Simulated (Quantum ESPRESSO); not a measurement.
# The valence band of MgSe as photoemission sees it, part 17 of 18

Wanted: projected DOS of MgSe, weighted into photoemission and X-ray emission spectra, at several levels of theory.

Quantum ESPRESSO 7.5; DFT, PBEsol, plane waves, ultrasoft GBRV pseudopotentials, scalar-relativistic (the session's first sound run).

So far. Step 6 (With spin–orbit coupling: self-consistent run): The run ends at a pressure of 0.06 GPa. Step 10 (Another volume: self-consistent run): The run ends at a pressure of 2.83 GPa.

The database entry behind the starting cell differs from later determinations by our own check (0.1 to 0.3 % short, probably kX units), so it need not match the best structure at ambient conditions.

### 18. Other settings: levels for the DOS

This step: DFT, PBEsol, plane waves, ultrasoft GBRV pseudopotentials, scalar-relativistic (Quantum ESPRESSO 7.5).

The levels for the density of states are solved on the fixed potential, without another SCF cycle.

The input, nscf.in:

```
&control
  calculation = 'nscf'
  prefix = 'pes'
  outdir = './tmp'
  pseudo_dir = './pp'
  verbosity = 'high'
/
&system
  ibrav = 0
  nat = 2
  ntyp = 2
  ecutwfc = 40.0
  ecutrho = 200.0
  occupations = 'smearing'
  nbnd = 16
  smearing = 'mp'
  degauss = 0.01029
/
&electrons
  conv_thr = 1.2e-08
  mixing_beta = 0.5
  electron_maxstep = 120
  diago_full_acc = .true.
/
ATOMIC_SPECIES
Se 78.9710 se_pbesol_v1.uspp.F.UPF
Mg 24.3050 mg_pbesol_v1.4.uspp.F.UPF
CELL_PARAMETERS angstrom
 0.000000000 2.725500000 2.725500000
 2.725500000 0.000000000 2.725500000
 2.725500000 2.725500000 0.000000000
ATOMIC_POSITIONS crystal
Se 0.500000000 0.500000000 0.500000000
Mg 0.000000000 0.000000000 0.000000000
K_POINTS automatic
14 14 14 0 0 0
```

Started as:

```bash
> OMP_NUM_THREADS=1 mpirun -n 4 pw.x -nk 4 -in nscf.in > nscf.out
```

What it wrote:

```text
[banner, memory and clock lines left out]
Program PWSCF v.7.5 starts

          URL

     Atomic positions and unit cell read from directory:
     ./tmp/pes.save/

     Message from routine setup:
     using ibrav=0 with symmetry is DISCOURAGED, use correct ibrav instead

     G-vector sticks info

     bravais-lattice index     =            0
     lattice parameter (alat)  =       7.2838  a.u.
     unit-cell volume          =     273.2531 (a.u.)^3
     number of atoms/cell      =            2
     number of atomic types    =            2
     number of electrons       =        16.00
     number of Kohn-Sham states=           16
     kinetic-energy cutoff     =      40.0000  Ry
     charge density cutoff     =     200.0000  Ry
     Exchange-correlation= SLA  PW   PSX  PSC
                           (   1   4  10   8   0   0   0)

     celldm(1)=   7.283834  celldm(2)=   0.000000  celldm(3)=   0.000000
     celldm(4)=   0.000000  celldm(5)=   0.000000  celldm(6)=   0.000000

     crystal axes: (cart. coord. in units of alat)
               a(1) = (   0.000000   0.707107   0.707107 )
               a(2) = (   0.707107   0.000000   0.707107 )
               a(3) = (   0.707107   0.707107   0.000000 )

     reciprocal axes: (cart. coord. in units 2 pi/alat)
               b(1) = ( -0.707107  0.707107  0.707107 )
               b(2) = (  0.707107 -0.707107  0.707107 )
               b(3) = (  0.707107  0.707107 -0.707107 )

     PseudoPot. # 1 for Se read from file:
     ./pp/se_pbesol_v1.uspp.F.UPF
     Pseudo is Ultrasoft + core correction, Zval =  6.0
     Generated by new atomic code, or converted to UPF format
     Using radial grid of  877 points,  6 beta functions with:
                l(1) =   0
                l(2) =   0
                l(3) =   1
                l(4) =   1
                l(5) =   2
                l(6) =   2
     Q(r) pseudized with  8 coefficients,  rinner =    1.300   1.300   1.300
                                                       1.300   1.300

     PseudoPot. # 2 for Mg read from file:
     ./pp/mg_pbesol_v1.4.uspp.F.UPF
     Pseudo is Ultrasoft, Zval = 10.0
     Generated by new atomic code, or converted to UPF format
     Using radial grid of  821 points,  7 beta functions with:
                l(1) =   0
                l(2) =   0
                l(3) =   0
                l(4) =   1
                l(5) =   1
                l(6) =   2
                l(7) =   2
     Q(r) pseudized with  8 coefficients,  rinner =    1.200   1.200   1.200
                                                       1.200   1.200

     atomic species   valence    mass     pseudopotential
     Se                6.00    78.97100     Se( 1.00)
     Mg               10.00    24.30500     Mg( 1.00)

     48 Sym. Ops., with inversion, found

                                    s                        frac. trans.

      isym =  1     identity

 cryst.   s( 1) = (     1          0          0      )
                  (     0          1          0      )
                  (     0          0          1      )

 cart.    s( 1) = (  1.0000000 -0.0000000  0.0000000 )
                  ( -0.0000000  1.0000000  0.0000000 )
                  ( -0.0000000  0.0000000  1.0000000 )

      isym =  2     180 deg rotation - cart. axis [0,0,1]

 cryst.   s( 2) = (     0          1         -1      )
                  (     1          0         -1      )
                  (     0          0         -1      )

 cart.    s( 2) = ( -1.0000000  0.0000000  0.0000000 )
                  (  0.0000000 -1.0000000  0.0000000 )
                  (  0.0000000 -0.0000000  1.0000000 )

      isym =  3     180 deg rotation - cart. axis [0,1,0]

 cryst.   s( 3) = (     0         -1          1      )
                  (     0         -1          0      )
                  (     1         -1          0      )

 cart.    s( 3) = ( -1.0000000 -0.0000000 -0.0000000 )
                  (  0.0000000  1.0000000 -0.0000000 )
                  (  0.0000000  0.0000000 -1.0000000 )

      isym =  4     180 deg rotation - cart. axis [1,0,0]

 cryst.   s( 4) = (    -1          0          0      )
                  (    -1          0          1      )
                  (    -1          1          0      )

 cart.    s( 4) = (  1.0000000  0.0000000 -0.0000000 )
                  ( -0.0000000 -1.0000000 -0.0000000 )
                  ( -0.0000000 -0.0000000 -1.0000000 )

      isym =  5     180 deg rotation - cart. axis [1,1,0]

 cryst.   s( 5) = (    -1          0          1      )
[...]
cart.    s( 5) = ( -0.0000000  1.0000000 -0.0000000 )
[...]
isym =  6     180 deg rotation - cart. axis [1,-1,0]

 cryst.   s( 6) = (     0         -1          0      )
[...]
cart.    s( 6) = (  0.0000000 -1.0000000 -0.0000000 )
[...]
isym =  7      90 deg rotation - cart. axis [0,0,-1]

 cryst.   s( 7) = (     0          1          0      )
[...]
cart.    s( 7) = (  0.0000000  1.0000000  0.0000000 )
[...]
isym =  8      90 deg rotation - cart. axis [0,0,1]

 cryst.   s( 8) = (     1          0         -1      )
[...]
cart.    s( 8) = ( -0.0000000 -1.0000000  0.0000000 )
[...]
isym =  9     180 deg rotation - cart. axis [1,0,1]

 cryst.   s( 9) = (    -1          1          0      )
[...]
cart.    s( 9) = (  0.0000000  0.0000000  1.0000000 )
[...]
isym = 10     180 deg rotation - cart. axis [-1,0,1]

 cryst.   s(10) = (     0          0         -1      )
[...]
cart.    s(10) = ( -0.0000000  0.0000000 -1.0000000 )
[...]
isym = 11      90 deg rotation - cart. axis [0,1,0]

 cryst.   s(11) = (     0          0          1      )
[...]
cart.    s(11) = ( -0.0000000 -0.0000000  1.0000000 )
[...]
isym = 12      90 deg rotation - cart. axis [0,-1,0]

 cryst.   s(12) = (     1         -1          0      )
[...]
cart.    s(12) = (  0.0000000 -0.0000000 -1.0000000 )
[...]
isym = 13     180 deg rotation - cart. axis [0,1,1]

 cryst.   s(13) = (     1          0          0      )
[...]
cart.    s(13) = ( -1.0000000  0.0000000 -0.0000000 )
[...]
isym = 14     180 deg rotation - cart. axis [0,1,-1]

 cryst.   s(14) = (    -1          0          0      )
[...]
cart.    s(14) = ( -1.0000000 -0.0000000  0.0000000 )
[...]
isym = 15      90 deg rotation - cart. axis [-1,0,0]

[...]
9.7648  13.1386  13.7120  13.7120  14.9943  14.9943  16.7311  18.7891

     occupation numbers
     1.0000   1.0000   1.0000   1.0000   1.0000   1.0000   1.0000   1.0000
    -0.0000  -0.0000  -0.0000  -0.0000  -0.0000  -0.0000  -0.0000  -0.0000

          k = 0.1515 0.1515-0.1515 (  1167 PWs)   bands (ev):

   -68.8514 -35.8083 -35.8070 -35.8070  -6.4692   3.5799   5.8736   5.8736
    10.1261  13.4047  13.4047  13.4726  15.2802  15.2802  16.2624  20.5284

     occupation numbers
     1.0000   1.0000   1.0000   1.0000   1.0000   1.0000   1.0000   1.0000
    -0.0000  -0.0000  -0.0000  -0.0000  -0.0000  -0.0000  -0.0000  -0.0000

          k = 0.2020 0.2020-0.2020 (  1164 PWs)   bands (ev):

[...]
occupation numbers
[...]
k = 0.2525 0.2525-0.2525 (  1161 PWs)   bands (ev):

[...]
occupation numbers
[...]
k = 0.3030 0.3030-0.3030 (  1170 PWs)   bands (ev):

[...]
occupation numbers
[...]
k =-0.3536-0.3536 0.3536 (  1170 PWs)   bands (ev):

[...]
occupation numbers
[...]
k = 0.1010-0.0000 0.0000 (  1199 PWs)   bands (ev):

[...]
occupation numbers
[...]
k = 0.1515 0.0505-0.0505 (  1181 PWs)   bands (ev):

[...]
occupation numbers
[...]
k = 0.2020 0.1010-0.1010 (  1172 PWs)   bands (ev):

[...]
occupation numbers
[...]
k = 0.2525 0.1515-0.1515 (  1173 PWs)   bands (ev):

[...]
occupation numbers
[...]
k = 0.3030 0.2020-0.2020 (  1164 PWs)   bands (ev):

[...]
occupation numbers
[...]
k = 0.3536 0.2525-0.2525 (  1163 PWs)   bands (ev):

[...]
occupation numbers
[...]
k =-0.3030-0.4041 0.4041 (  1172 PWs)   bands (ev):

[...]
occupation numbers
[...]
k =-0.2525-0.3536 0.3536 (  1170 PWs)   bands (ev):

[...]
occupation numbers
[...]
k =-0.2020-0.3030 0.3030 (  1168 PWs)   bands (ev):

[...]
k =-0.1515-0.2525 0.2525 (  1172 PWs)   bands (ev):

[...]
k =-0.1010-0.2020 0.2020 (  1174 PWs)   bands (ev):

[...]
k =-0.0505-0.1515 0.1515 (  1170 PWs)   bands (ev):

[...]
k = 0.0000-0.1010 0.1010 (  1185 PWs)   bands (ev):

[...]
k = 0.2020-0.0000 0.0000 (  1179 PWs)   bands (ev):

[...]
k = 0.2525 0.0505-0.0505 (  1170 PWs)   bands (ev):

[...]
k = 0.3030 0.1010-0.1010 (  1170 PWs)   bands (ev):

[...]
k = 0.3536 0.1515-0.1515 (  1167 PWs)   bands (ev):

[...]
k = 0.4041 0.2020-0.2020 (  1167 PWs)   bands (ev):

[...]
k =-0.2525-0.4546 0.4546 (  1165 PWs)   bands (ev):

[...]
k =-0.2020-0.4041 0.4041 (  1164 PWs)   bands (ev):

[...]
k =-0.1515-0.3536 0.3536 (  1168 PWs)   bands (ev):

[...]
k =-0.1010-0.3030 0.3030 (  1161 PWs)   bands (ev):

[...]
k =-0.0505-0.2525 0.2525 (  1173 PWs)   bands (ev):

[...]
k =-0.0000-0.2020 0.2020 (  1167 PWs)   bands (ev):

[...]
k = 0.3030-0.0000 0.0000 (  1178 PWs)   bands (ev):

[...]
k = 0.3536 0.0505-0.0505 (  1172 PWs)   bands (ev):

[...]
k =-0.2020-0.5051 0.5051 (  1164 PWs)   bands (ev):

[...]
k =-0.1515-0.4546 0.4546 (  1167 PWs)   bands (ev):

[...]
k =-0.1010-0.4041 0.4041 (  1164 PWs)   bands (ev):

[...]
k = 0.4041-0.0000 0.0000 (  1182 PWs)   bands (ev):

[...]
k = 0.0000-0.4041 0.4041 (  1167 PWs)   bands (ev):

[...]
k = 0.5556 0.0505-0.0505 (  1172 PWs)   bands (ev):

[...]
k = 0.0000-0.5051 0.5051 (  1154 PWs)   bands (ev):

[...]
k = 0.6061-0.0000 0.0000 (  1170 PWs)   bands (ev):

[...]
k =-0.7071 0.0000 0.0000 (  1162 PWs)   bands (ev):

[...]
k = 0.2020 0.1010 0.0000 (  1176 PWs)   bands (ev):

[...]
k = 0.2525 0.1515-0.0505 (  1176 PWs)   bands (ev):

[...]
k = 0.3030 0.2020-0.1010 (  1167 PWs)   bands (ev):

[...]
k = 0.3536 0.2525-0.1515 (  1160 PWs)   bands (ev):

[...]
k = 0.3030 0.1010 0.0000 (  1168 PWs)   bands (ev):

[...]
k = 0.3536 0.1515-0.0505 (  1170 PWs)   bands (ev):

[...]
k = 0.4041 0.2020-0.1010 (  1168 PWs)   bands (ev):

[...]
k = 0.4041 0.1010-0.0000 (  1168 PWs)   bands (ev):

[...]
k = 0.4546 0.1515-0.0505 (  1168 PWs)   bands (ev):

[...]
k = 0.5051 0.1010 0.0000 (  1166 PWs)   bands (ev):

[...]
k = 0.0000-0.4041 0.5051 (  1162 PWs)   bands (ev):

[...]
k = 0.0000-0.5051 0.6061 (  1161 PWs)   bands (ev):

[...]
k =-0.7071 0.1010 0.0000 (  1166 PWs)   bands (ev):

[...]
k = 0.4041 0.2020 0.0000 (  1169 PWs)   bands (ev):

[...]
k =-0.1515-0.4546 0.6566 (  1169 PWs)   bands (ev):

[...]
k =-0.1010-0.4041 0.6061 (  1170 PWs)   bands (ev):

[...]
k =-0.0505-0.3536 0.5556 (  1171 PWs)   bands (ev):

[...]
k =-0.0000-0.3030 0.5051 (  1168 PWs)   bands (ev):

[...]
occupation numbers
[...]
k =-0.1010-0.5051 0.7071 (  1169 PWs)   bands (ev):

[...]
occupation numbers
[...]
k =-0.0505-0.4546 0.6566 (  1163 PWs)   bands (ev):

[...]
occupation numbers
[...]
k = 0.0000-0.4041 0.6061 (  1168 PWs)   bands (ev):

[...]
occupation numbers
[...]
k =-0.7071 0.2020-0.0000 (  1172 PWs)   bands (ev):

[...]
occupation numbers
[...]
k =-0.1010-0.4041 0.7071 (  1167 PWs)   bands (ev):

[...]
occupation numbers
[...]
k =-0.0505-0.3536 0.6566 (  1166 PWs)   bands (ev):

   -68.8513 -35.8093 -35.8091 -35.8081  -5.3752   2.5444   2.8723   3.8122
    10.6454  12.7008  13.7630  13.9681  18.4033  19.0937  21.4221  22.7146

     occupation numbers
     1.0000   1.0000   1.0000   1.0000   1.0000   1.0000   1.0000   1.0000
    -0.0000  -0.0000  -0.0000  -0.0000  -0.0000  -0.0000  -0.0000  -0.0000

          k =-0.7071 0.3030-0.0000 (  1160 PWs)   bands (ev):

   -68.8513 -35.8094 -35.8089 -35.8082  -5.3575   2.5332   3.0416   3.5850
    10.4141  12.8130  13.3476  14.4354  18.9384  19.4794  20.8673  22.5402

     occupation numbers
     1.0000   1.0000   1.0000   1.0000   1.0000   1.0000   1.0000   1.0000
    -0.0000  -0.0000  -0.0000  -0.0000  -0.0000  -0.0000  -0.0000  -0.0000

     the Fermi energy is     7.2018 ev
     (compare with:     7.3943 eV, computed in scf)

     XML data file, pseudopotentials, collected wavefunctions

                                        0.00s GPU  (    1663 calls)
```

Wall time 10 s (4 MPI ranks of Arm Neoverse V2, shared host).

The run finished; it serves as a test, and its numbers are not taken as the result.

(Part 17 of 18 ends here.)

[Logs are printed without paths, hosts, clocks, repeated set-up lines and the standing remarks that a program may print on its own settings, such as how far it seeks lower states.]

[Hosts, paths, dates, database ids (printed as entryN), source tags and the programs' standing remarks are cut or masked in the printed files.]

[Maps of the electrostatic potential energy from the unnamed code leave out the sawtooth potential of an applied field or a dipole correction, so their vacuum need not be flat; work functions include it.]

[Peak lists hold at most the 14 tallest peaks of each spectrum; further lines can be left out.]
